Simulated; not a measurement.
# One crystal, many levels of theory: HfSiO4 (Hafnon)

What gap does each level of theory give for HfSiO4 (Hafnon), and in what time?

Program: an electronic-structure code. Level of theory: density functionals, hybrids and G0W0, plane waves, PAW. Results are calculated unless marked as measured.

### 1. The structure

It takes space group I4_1/amd (No. 141, tetragonal). Conventional cell: a = 6.572 Å, b = 6.572 Å, c = 5.963 Å, α = 90.00°, β = 90.00°, γ = 90.00°. Nearest to Hf lie 8 O at 2.11 to 2.26 Å. Si has 4 O at 1.62 Å nearest. Nearest to O lie 1 Si at 1.62 Å and 2 Hf at 2.11 to 2.26 Å. Farther neighbours and most contacts between anions are not listed.

The cell and positions come from the Crystallography Open Database and are kept as given unless a step says otherwise. Spin-orbit coupling is left out unless a step names it.

The logs state that the PAW files were generated under PBE.

### 2. LDA on the 6×6×6 mesh

This step: DFT, LDA, plane waves, PAW; PAW set soft_1.

File input.yaml:

```yaml
crystal:
  lattice:
    - [-3.28625, 3.28625, 2.9816]
    - [3.28625, -3.28625, 2.9816]
    - [3.28625, 3.28625, -2.9816]
  atoms:
    - { symbol: Hf, position: [0.75, 0.25, 0.5] }
    - { symbol: Hf, position: [0.0, 0.0, 0.0] }
    - { symbol: Si, position: [0.25, 0.75, 0.5] }
    - { symbol: Si, position: [0.5, 0.5, 0.0] }
    - { symbol: O, position: [0.1353, 0.3198, 0.8155] }
    - { symbol: O, position: [0.0698, 0.7543, 0.6845] }
    - { symbol: O, position: [0.5043, 0.3198, 0.1845] }
    - { symbol: O, position: [0.0698, 0.3853, 0.3155] }
    - { symbol: O, position: [0.6147, 0.9302, 0.6845] }
    - { symbol: O, position: [0.6802, 0.8647, 0.1845] }
    - { symbol: O, position: [0.2457, 0.9302, 0.3155] }
    - { symbol: O, position: [0.6802, 0.4957, 0.8155] }
kpoints:
  mp_grid: { grid: [6, 6, 6] }
  band_path:
    path:
      - [0.0, 0.0, 0.0]
      - [0.0, 0.0, 0.5]
      - [-0.5, 0.5, 0.5]
      - [0.4557963, 0.4557963, -0.4557963]
      - [-0.4557963, 0.5442037, 0.4557963]
      - [0.25, 0.25, 0.25]
      - [0.0, 0.5, 0.0]
      - [0.04557963, 0.04557963, -0.04557963]
      - [0.2, 0.3, 0.2]
      - [0.1666666667, 0.1666666667, 0.1666666667]
    npoints: 1
hamiltonian:
  xc: lda
  pseudopotentials: { kind: paw, paw: { folder: soft_1 }, xc_functional: pbe }
scf:
  occupations: { method: fixed }
  n_extra_bands: 8
output:
  eigenvalues: true
  forces: true
  stress: true
```

Run with:

```console
$ dft run input.yaml --threads 4 --pin off --max-ram 138240MiB --backend cuda --events-out ev --progress --plain --runs-dir out --devices 1 --max-vram 26GiB
```

Numbers of over 12 decimals in the logs are rounded to 6 here.

The log of the run:

```text
scf.n_extra_bands = 8 over 54 filled bands (N_el = 108.0): the run solves 62 bands
GPUs: using 1 of 1 available (devices: 1).
Engine: dft, x86_64-unknown-linux-gnu
Pseudopotentials: kind: paw
Pseudopotential: Hf, paw, valence charge 26, recommended cutoff 420 eV (normal), soft_1/Hf.paw
Pseudopotential: Si, paw, valence charge 4, recommended cutoff 420 eV (normal), soft_1/Si.paw
Pseudopotential: O, paw, valence charge 6, recommended cutoff 420 eV (normal), soft_1/O.paw
Functional definition: SPW92
  exchange = slater_x
  correlation = pw_c
device memory: the entry about to start is reckoned to put 3.4 GiB on a device that reports 55.8 GiB free (of which the cap on the GPU budget leaves the run 26.0 GiB)
GPU FFT provider: cuFFT
GPU libraries: cuBLAS 13.8.2, cuFFT 12.4.0, cuSOLVER 12.3.4
Crystal: 12 atoms, lattice volume = 128.798 Å³
Basis set: ecut = 420 eV, 2513 PW (Γ)
Bands: 62, of which v1, the nominal top of the filled ones, is band 54 counted from 1 (53 counted from 0)
Symmetry: 16 space group operations
Space group: I41/amd (ITA 141), of the structure as read, at distance tolerance 5.1e-5 Å
k-points: 30 of 216
Non-local potential: Hf, projectors of the file, l = 0: 3, l = 1: 2, l = 2: 2, l = 3: 3
Non-local potential: Si, projectors of the file, l = 0: 2, l = 1: 2, l = 2: 1
Non-local potential: O, projectors of the file, l = 0: 2, l = 1: 2, l = 2: 1
PAW form: soft (Blöchl's): semilocal exchange-correlation on the pseudo side does not see the compensation charge
PAW frozen core: Hf, regenerated for the run's functional, and the local potential with it (the file was generated under x = pbe(κ = 0.804, μ = 0.219515), c = pbe(β = 0.066725))
PAW frozen core: Si, regenerated for the run's functional, and the local potential with it (the file was generated under x = pbe(κ = 0.804, μ = 0.219515), c = pbe(β = 0.066725))
PAW frozen core: O, regenerated for the run's functional, and the local potential with it (the file was generated under x = pbe(κ = 0.804, μ = 0.219515), c = pbe(β = 0.066725))
PAW one-centre angular grid: Hf, 590 points (default); XC on 64 Gauss nodes
PAW one-centre angular grid: Si, 110 points (default); XC on 64 Gauss nodes
PAW one-centre angular grid: O, 110 points (default); XC on 64 Gauss nodes
Initial density: superposition of atomic densities (chi_scale 0.1, normalization cell, long waves kept (reshape's long-wave potential 0.03 eV rms))
Initial wavefunctions: pseudopotential atomic-orbital guess
GPU buffer pool allocated for 64000 grid points (all kernels)
GPU transforms: local potential and band sums: pruned to the plane-wave sphere, on 40×40×40
Functional: x = slater, c = lda
SCF iter   1: F=—  HF=-36641.925395 eV  |F-HF|=—  |Δ(HF+E_count)|=         —  Δρ=1.12e-1  dr2=2.50e1  ethr=3.10e-3  ⟨swp⟩=5.0  Hψ=6487  notcnv=0  defer=160
preconditioner: auto → Resta (q_TF=auto, 2.649 Å⁻¹)  ε∞=5.6  [insulator: Δε(μ)=3.119 eV  Ē_g=14.712 eV  n_scr=42 (ndim 8)  ℏωp=31.4 eV  f_vac=0.000  ε∞_Penn≈5.6]
SCF iter   2: F=—  HF=-36635.600308 eV  |F-HF|=—  |Δ(HF+E_count)|=    6.33e0  Δρ=5.06e-2  dr2=4.69e0  ethr=3.10e-3  ⟨swp⟩=3.0  Hψ=4049  notcnv=0  defer=154
SCF iter   3: F=—  HF=-36634.084832 eV  |F-HF|=—  |Δ(HF+E_count)|=    1.52e0  Δρ=2.68e-2  dr2=9.37e-1  ethr=3.10e-3  ⟨swp⟩=2.8  Hψ=3322  notcnv=0  defer=159
SCF iter   4: F=—  HF=-36633.644681 eV  |F-HF|=—  |Δ(HF+E_count)|=   4.40e-1  Δρ=1.04e-2  dr2=9.70e-2  ethr=8.68e-4  ⟨swp⟩=3.0  Hψ=3962  notcnv=0  defer=165
SCF iter   5: F=—  HF=-36633.676143 eV  |F-HF|=—  |Δ(HF+E_count)|=   3.15e-2  Δρ=5.72e-3  dr2=3.63e-2  ethr=8.98e-5  ⟨swp⟩=2.9  Hψ=3514  notcnv=0  defer=180
SCF iter   6: F=—  HF=-36633.667070 eV  |F-HF|=—  |Δ(HF+E_count)|=   9.07e-3  Δρ=9.94e-4  dr2=1.42e-3  ethr=3.36e-5  ⟨swp⟩=2.0  Hψ=3234  notcnv=0  defer=180
SCF iter   7: F=—  HF=-36633.666639 eV  |F-HF|=—  |Δ(HF+E_count)|=   4.31e-4  Δρ=5.32e-4  dr2=3.68e-4  ethr=1.32e-6  ⟨swp⟩=2.0  Hψ=3480  notcnv=0  defer=180
SCF iter   8: F=—  HF=-36633.666796 eV  |F-HF|=—  |Δ(HF+E_count)|=   1.57e-4  Δρ=8.11e-5  dr2=1.09e-5  ethr=3.41e-7  ⟨swp⟩=2.6  Hψ=2979  notcnv=0  defer=119
SCF iter   9: F=—  HF=-36633.667046 eV  |F-HF|=—  |Δ(HF+E_count)|=   2.50e-4  Δρ=3.48e-5  dr2=1.51e-6  ethr=1.01e-8  ⟨swp⟩=2.0  Hψ=3469  notcnv=0  defer=75
SCF iter  10: F=-36633.667046 eV  HF=-36633.667046 eV  |F-HF|=6.23e-9  |Δ(HF+E_count)|=   4.16e-7  Δρ=3.61e-6  dr2=1.77e-8  ethr=9.26e-11  ⟨swp⟩=11.7  Hψ=11164  notcnv=0
SCF 1 converged in 10 iterations: F = -36633.667046 eV  dr2 = 1.77e-8
[...]
device memory: the entry about to start is reckoned to put 4.1 GiB on a device that reports 55.5 GiB free (of which the cap on the GPU budget leaves the run 26.0 GiB)
NSCF: frozen V_eff on 10 k-points
SCF converged after 10 iterations
Free energy (F): -36633.667046 eV
Harris-Foulkes:  -36633.667046 eV  (|F-HF|=6.23e-9)
Internal energy: -36633.667046 eV  (E = F + TS)
E sigma→0 (E₀):  -36633.667046 eV
Fermi energy:    9.075021 eV
--- Per-component energies (eV) ---
  E_band       = -310.406245
  E_kinetic    = 2253.268742
  E_local      = -18459.474694  (includes V_loc(G=0)·N_el)
  E_nonlocal   = 638.680069
  E_hartree    = 8547.370558
  E_xc         = -1205.770776
  E_vxc        = -1332.788990  (∫ρ·V_xc dr)
  E_paw        = -17102.194238  (= ΣΔE_a)
  E_vpaw       = -504.825767  (= ΣTr[D̂ρ^β])
  E_aug_tail   = 0.006735  (compensation charges beyond the density's cutoff)
  E_ewald      = -11311.411650
  E_core_change = 5.858209  (= ΣΔE_core)
  E_smearing   = -0.000000  (= −TS)
  E_closure    = -0.000000  (closes the sum)
  Σ components = -36633.667046   (vs F -36633.667046, Δ=0.00e0)
--- Forces (eV/Å), atoms counted from 1 ---
  atom   1  Hf     0.00000000     0.00000000     0.00000000
  atom   2  Hf    -0.00000000     0.00000000    -0.00000000
  atom   3  Si    -0.00000000     0.00000000    -0.00000000
  atom   4  Si     0.00000000    -0.00000000     0.00000000
  atom   5  O     -0.00000000    -0.19593921    -0.28040842
  atom   6  O      0.19593921    -0.00000000    -0.28040842
  atom   7  O     -0.00000000     0.19593921    -0.28040842
  atom   8  O     -0.19593921    -0.00000000    -0.28040842
  atom   9  O      0.00000000     0.19593921     0.28040842
  atom  10  O      0.19593921    -0.00000000     0.28040842
  atom  11  O      0.00000000    -0.19593921     0.28040842
  atom  12  O     -0.19593921     0.00000000     0.28040842
  max |Σ_I F_I| component: 5.55e-17 eV/Å
--- Stress (GPa, compression-positive) ---
       -4.661867       0.000000       0.000000
        0.000000      -4.661867      -0.000000
        0.000000       0.000000      -4.967327
  P = ⅓ Tr σ = -4.7637 GPa (-47.637 kbar)
--- Band table (eV; the first three rows and the last of 30) ---
  k-point 0: bands = [... 50 lower, 8.4996, 8.4996, 8.5223, 9.0750, 14.7470, 15.0252, 15.1474, 15.2305, ... 4 higher]
  k-point 1: bands = [... 50 lower, 8.2890, 8.3806, 8.5348, 8.9561, 14.6404, 14.7832, 15.1366, 15.2041, ... 4 higher]
  k-point 2: bands = [... 50 lower, 8.1979, 8.3022, 8.4697, 8.6784, 14.4556, 14.4605, 15.2072, 15.2565, ... 4 higher]
  k-point 29: bands = [... 50 lower, 7.9781, 7.9781, 8.1914, 8.1914, 15.2289, 15.2289, 15.6500, 15.6500, ... 4 higher]
```

Wall time 8.6 s (1 × NVIDIA H100 80GB HBM3 (shared by 3 runs) with 4 threads of AMD EPYC 7R13 (Zen 3), shared host); peak memory 0.92 GiB.

The column dr2 measures how far the density is from self-consistency, as an energy; F and HF (Harris–Foulkes) agree once it is small.

This step gave:

| Property | Result |
| --- | --- |
| pressure | -4.764 GPa |
| gap | 5.267 eV |
| valence top at | k = (0.046, 0.046, -0.046) |
| conduction bottom at | k = (0.200, 0.300, 0.200) |
| least direct gap | 5.640 eV |

Over mesh and listed points the gap is 5.267 eV, from k = (0.046, 0.046, -0.046) to k = (0.200, 0.300, 0.200). The least direct gap found is 5.640 eV, at k = (0.167, 0.167, 0.167). On the 6×6×6 mesh alone the same run gives 5.280 eV, so that mesh misses an edge of LDA: 5.280 − 5.267 = +0.013 eV. The pressure in this cell is -5 GPa; the cell is kept.

### 3. PBE on the 6×6×6 mesh

Levels along a band path and on the mesh show where this functional puts the band edges.

This step: DFT, PBE, plane waves, PAW; PAW set soft_1.

input.yaml: that of step 2 with these lines changed.

```diff
@@ -22,18 +22,11 @@
     path:
-      - [0.0, 0.0, 0.0]
-      - [0.0, 0.0, 0.5]
-      - [-0.5, 0.5, 0.5]
-      - [0.4557963, 0.4557963, -0.4557963]
-      - [-0.4557963, 0.5442037, 0.4557963]
-      - [0.25, 0.25, 0.25]
-      - [0.0, 0.5, 0.0]
-      - [0.04557963, 0.04557963, -0.04557963]
-      - [0.2, 0.3, 0.2]
-      - [0.1666666667, 0.1666666667, 0.1666666667]
-    npoints: 1
+      - [[0.0, 0.0, 0.0], [0.0, 0.0, 0.5], [-0.5, 0.5, 0.5], [0.0, 0.0, 0.0], [0.4557963, 0.4557963, -0.4557963]]
+      - [[-0.4557963, 0.5442037, 0.4557963], [-0.5, 0.5, 0.5]]
+      - [[0.0, 0.0, 0.5], [0.25, 0.25, 0.25], [0.0, 0.5, 0.0], [0.0, 0.0, 0.0]]
+    npoints: 10
 hamiltonian:
-  xc: lda
-  pseudopotentials: { kind: paw, paw: { folder: soft_1 }, xc_functional: pbe }
+  xc: pbe
+  pseudopotentials: { kind: paw, paw: { folder: soft_1 } }
 scf:
-  occupations: { method: fixed }
+  occupations: { method: fermi_dirac, width: 0.02 }
   n_extra_bands: 8
@@ -43 +36,5 @@
   stress: true
+  write_density: true
+  write_potential: true
+  elf: true
+  volumetric_format: npy
```

The log of the run:

```text
[...]
GPUs: using 1 of 1 available (devices: 1).
[...]
GPU FFT provider: cuFFT
GPU libraries: cuBLAS 13.8.2, cuFFT 12.4.0, cuSOLVER 12.3.4
Crystal: 12 atoms, lattice volume = 128.798 Å³
Basis set: ecut = 420 eV, 2513 PW (Γ), exchange–correlation on 80×80×80 points (8 copies of the dense FFT grid, shifted against one another)
Bands: 62, of which v1, the nominal top of the filled ones, is band 54 counted from 1 (53 counted from 0)
Symmetry: 16 space group operations
[...]
k-points: 30 of 216
[...]
GPU buffer pool allocated for 64000 grid points (all kernels)
[...]
SCF iter   1: F=—  HF=-37280.945687 eV  |F-HF|=—  |Δ(HF+E_count)|=         —  Δρ=1.11e-1  dr2=2.33e1  ethr=3.10e-3  ⟨swp⟩=6.0  Hψ=7428  notcnv=0
[...]
atom   7  O     -0.00000000     0.27727298    -0.19913121
  atom   8  O     -0.27727298    -0.00000000    -0.19913121
  atom   9  O      0.00000000     0.27727298     0.19913121
  atom  10  O      0.27727298    -0.00000000     0.19913121
  atom  11  O      0.00000000    -0.27727298     0.19913121
  atom  12  O     -0.27727298     0.00000000     0.19913121
  max |Σ_I F_I| component: 5.65e-17 eV/Å
--- Stress (GPa, compression-positive) ---
        7.341788       0.000000       0.000000
        0.000000       7.341788      -0.000000
        0.000000      -0.000000       8.140630
  P = ⅓ Tr σ = 7.6081 GPa (76.081 kbar)
--- Band table (eV; the first three rows and the last of 30) ---
  k-point 0: bands = [... 50 lower, 8.8815, 8.8815, 8.8968, 9.4424, 15.2888, 15.5598, 15.7007, 15.7423, ... 4 higher]
  k-point 1: bands = [... 50 lower, 8.6705, 8.7622, 8.9119, 9.3267, 15.1863, 15.3293, 15.6575, 15.7204, ... 4 higher]
  k-point 2: bands = [... 50 lower, 8.5878, 8.6856, 8.8505, 9.0562, 15.0131, 15.0142, 15.7256, 15.7801, ... 4 higher]
  k-point 29: bands = [... 50 lower, 8.3619, 8.3619, 8.5819, 8.5819, 15.7489, 15.7489, 16.1382, 16.1382, ... 4 higher]
[key lines of the parts left out:]
SCF converged after 10 iterations
Free energy (F): -37273.374834 eV
Fermi energy:    12.151912 eV
```

The job ended after 8.8 s (1 × NVIDIA H100 80GB HBM3 (shared by 3 runs) with 4 threads; peak memory 1 GiB; 7.6 s of CPU time).

Numbers from this step:

```
pressure             : 7.608 GPa
filled bands         : 54
gap                  : 5.453 eV
valence top at       : k = (0.046, 0.046, -0.046)
conduction bottom at : k = (0.200, 0.300, 0.200)
least direct gap     : 5.818 eV
```

Over mesh and path the gap is 5.453 eV, from k = (0.046, 0.046, -0.046) to k = (0.200, 0.300, 0.200). The least direct gap found is 5.818 eV, at k = (0.167, 0.167, 0.167). On the 6×6×6 mesh alone the same run gives 5.467 eV, so that mesh misses an edge of PBE: 5.467 − 5.453 = +0.014 eV. The pressure in this cell is 8 GPa; the cell is kept. PBE against LDA: 5.453 − 5.267 = +0.186 eV, with the same mesh, files and cutoff, and both edges at the same k points.

### 4. PBE+SOC on the 6×6×6 mesh

This run has two-component orbitals with spin-orbit coupling.

This step: DFT, PBE with spin-orbit coupling, plane waves, PAW; PAW set soft_1.

input.yaml, the sections that differ from step 3:

```yaml
kpoints:
  mp_grid: { grid: [6, 6, 6] }
  band_path:
    path:
      - [0.0, 0.0, 0.0]
      - [0.0, 0.0, 0.5]
      - [-0.5, 0.5, 0.5]
      - [0.4557963, 0.4557963, -0.4557963]
      - [-0.4557963, 0.5442037, 0.4557963]
      - [0.25, 0.25, 0.25]
      - [0.0, 0.5, 0.0]
      - [0.04557963, 0.04557963, -0.04557963]
      - [0.2, 0.3, 0.2]
      - [0.1666666667, 0.1666666667, 0.1666666667]
    npoints: 1
hamiltonian:
  xc: pbe
  pseudopotentials: { kind: paw_fr, paw: { folder: soft_1 } }
scf:
  occupations: { method: fixed }
  n_extra_bands: 16
magnetization:
  noncollinear: true
  spin_orbit: true
# crystal, output: as in step 3
```

The log of the run:

```text
[...]
GPUs: using 1 of 1 available (devices: 1).
[...]
non-collinear run that drives no moment, with spin-orbit: no starting moment large enough to seed its density (crystal.atoms[].spin), no starting occupations that ask for one, no magnetisation constraint and no magnetic field, so the semilocal B_xc is pinned to zero
[...]
k-point 1: bands = [... 104 lower, 8.9121, 8.9121, 9.3220, 9.3220, 15.1636, 15.1636, 15.2896, 15.2896, ... 12 higher]
  k-point 2: bands = [... 104 lower, 8.8473, 8.8473, 9.0518, 9.0518, 14.9700, 14.9700, 15.0222, 15.0222, ... 12 higher]
  k-point 29: bands = [... 104 lower, 8.5871, 8.5871, 8.5871, 8.5871, 15.6614, 15.6614, 15.6614, 15.6614, ... 12 higher]
[key lines of the parts left out:]
SCF converged after 10 iterations
Magnetization: |M| = 0.0000 μB,  M = (+0.0000, +0.0000, +0.0000) μB
Free energy (F): -37310.648012 eV
Fermi energy:    9.437502 eV
P = ⅓ Tr σ = 7.4811 GPa (74.811 kbar)
```

It took 16 s on 1 × NVIDIA H100 80GB HBM3 (shared by 3 runs) with 4 threads; peak memory 1.4 GiB.

This step gave:

| Item | Value |
| --- | --- |
| pressure | 7.481 GPa |
| gap | 5.447 eV |
| valence top at | k = (0.046, 0.046, -0.046) |
| conduction bottom at | k = (0.200, 0.300, 0.200) |
| least direct gap | 5.811 eV |

Over mesh and listed points the gap is 5.447 eV, from k = (0.046, 0.046, -0.046) to k = (0.200, 0.300, 0.200). The least direct gap found is 5.811 eV, at k = (0.167, 0.167, 0.167). On the 6×6×6 mesh alone the same run gives 5.451 eV, so that mesh misses an edge of PBE+SOC: 5.451 − 5.447 = +0.004 eV. The pressure in this cell is 7 GPa; the cell is kept. PBE+SOC against PBE: 5.447 − 5.453 = −0.006 eV, with the same mesh, set of files (read in its fully relativistic form for the spin-orbit run) and cutoff, and both edges at the same k points. The spin-orbit run sees mesh and listed points alone, so its gap is an upper bound: the coupling can move an edge off these points, and the change over the zone, its sign included where it is small, is not known.

### 5. r2SCAN on the 6×6×6 mesh

r2SCAN is a meta-GGA: it depends on the kinetic-energy density as well as on the density and its gradient.

This step: DFT, r2SCAN, plane waves, PAW; PAW set soft_1.

input.yaml: that of step 4 with these lines changed.

```diff
@@ -34,10 +34,7 @@
 hamiltonian:
-  xc: pbe
-  pseudopotentials: { kind: paw_fr, paw: { folder: soft_1 } }
+  xc: r2scan
+  pseudopotentials: { kind: paw, paw: { folder: soft_1 } }
 scf:
   occupations: { method: fixed }
-  n_extra_bands: 16
-magnetization:
-  noncollinear: true
-  spin_orbit: true
+  n_extra_bands: 8
 output:
@@ -46,5 +43 @@
   stress: true
-  write_density: true
-  write_potential: true
-  elf: true
-  volumetric_format: npy
```

The log of the run:

```text
[...]
GPUs: using 1 of 1 available (devices: 1).
[...]
GPU FFT provider: cuFFT
GPU libraries: cuBLAS 13.8.2, cuFFT 12.4.0, cuSOLVER 12.3.4
Crystal: 12 atoms, lattice volume = 128.798 Å³
Basis set: ecut = 500 eV, 3231 PW (Γ), exchange–correlation on 180×180×180 points (64 copies of the dense FFT grid, shifted against one another)
[...]
k-point 0: bands = [... 50 lower, 8.4458, 8.4474, 8.4474, 9.0112, 15.4059, 15.6819, 15.8804, 15.8804, ... 4 higher]
  k-point 1: bands = [... 50 lower, 8.2283, 8.3320, 8.4673, 8.8942, 15.3098, 15.4633, 15.8172, 15.8635, ... 4 higher]
  k-point 2: bands = [... 50 lower, 8.1519, 8.2510, 8.4059, 8.6184, 15.1482, 15.1560, 15.8867, 15.9332, ... 4 higher]
  k-point 29: bands = [... 50 lower, 7.9101, 7.9101, 8.1400, 8.1400, 15.8634, 15.8634, 16.3352, 16.3352, ... 4 higher]
[key lines of the parts left out:]
SCF converged after 10 iterations
Free energy (F): -37314.988758 eV
Fermi energy:    9.011200 eV
P = ⅓ Tr σ = 1.2010 GPa (12.010 kbar)
```

The job ended after 7.1 s (1 × NVIDIA H100 80GB HBM3 (shared by 3 runs) with 4 threads; peak memory 1.2 GiB; 6.8 s of CPU time).

This step gave:

```yaml
pressure: 1.201 GPa
gap: 6.022 eV
valence_top_at: k = (0.046, 0.046, -0.046)
conduction_bottom_at: k = (0.200, 0.300, 0.200)
least_direct_gap: 6.391 eV
```

Over mesh and listed points the gap is 6.022 eV, from k = (0.046, 0.046, -0.046) to k = (0.200, 0.300, 0.200). The least direct gap found is 6.391 eV, at k = (0.167, 0.167, 0.167). On the 6×6×6 mesh alone the same run gives 6.036 eV, so that mesh misses an edge of r2SCAN: 6.036 − 6.022 = +0.014 eV. r2SCAN against PBE: 6.022 − 5.453 = +0.569 eV. The runs also differ in plane-wave cutoff (420 eV and 500 eV), so how much of this comes from the functional alone is not known.

(Continued in part 2 of 3.)

[Paths, hosts, dates, memory and timing lines, banners, echoed tables and standing remarks are left out of the program output.]

[Logs are printed without paths, hosts, clocks, repeated set-up lines and the standing remarks that a program may print on its own settings, such as how far it seeks lower states.]

[Runs of the session that timed out or met a known fault of the program may be left out.]

[Cells called generated may have been cut or substituted from an entry of the Crystallography Open Database or the Materials Project.]

[Hosts, paths, dates, database ids (printed as entryN), source tags and the programs' standing remarks are cut or masked in the printed files.]

[Where an RPA ε∞ is given, it is that of the G0W0 mesh and is not shown converged in it. Names of k-points follow the symmetry that the program found, which can be lower than the space group named. Band edges on a path are those of the sampled points; other points can move an edge, and change direct to indirect where valleys lie close.]

[Hybrid gaps are those of their k-mesh and are not shown converged in it.]
